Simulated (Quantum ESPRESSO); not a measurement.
Records of electronic-structure calculations.

## Fixed-spin-moment curve of NaTiO2

The structure is trigonal, space group R-3m (No. 166). Conventional cell: a = 3.013 Å, b = 3.013 Å, c = 16.197 Å, α = 90.00°, β = 90.00°, γ = 120.00°. Na has 6 O at 2.35 Å nearest. Ti has 6 O at 2.07 Å nearest. Nearest to O lie 3 Ti at 2.07 Å and 3 Na at 2.35 Å. Farther neighbours and most contacts between anions are not listed.

| Quantity | Value |
| --- | --- |
| method | PBE with U = 3 eV on Ti d (ortho-atomic projectors); plane waves with GBRV 1.5 PBE potentials, no spin-orbit coupling (and 1 further level or step) |
| program | Quantum ESPRESSO 7.5 |
| settings of one run | GBRV 1.5 PBE, cutoff 544.23 eV, 8×8×8 k-mesh, 31 bands, fermi-dirac occupations, smearing width 0.05 eV, collinear spin, SCF threshold 8.00e-9, startingwfc random, Hubbard form dudarev, Hubbard projectors ortho-atomic, starting moments 0 1 0 0 μB |
| cost | 10 runs, 21 min in all on 2 MPI ranks of Arm Neoverse V2, shared host (the runs of this entry) |
| notes | The run is spin-polarised, with a total moment of 1.00 μB a cell (absolute 1.08). The cell holds one seeded atom, so opposed orders, which may lie lower, cannot form in it. Degenerate orbitals of a corrected shell are partly filled. Whether a state of lower symmetry lies under this one was not tested; under a U it often does. |
| moment of the free run | 1.00 μB a cell |
| energy at zero total moment | 279 meV a cell over the lowest |

At zero total moment the site moments vanish, so the 279 meV a cell is the energy of forming them, the change of the Hubbard energy included. The points show one minimum alone.

[Hosts, paths, dates, database ids (printed as entryN), source tags and the programs' standing remarks are cut or masked in the printed files.]

[Where a cell is said to come from a database of computed structures, the database is the Materials Project.]
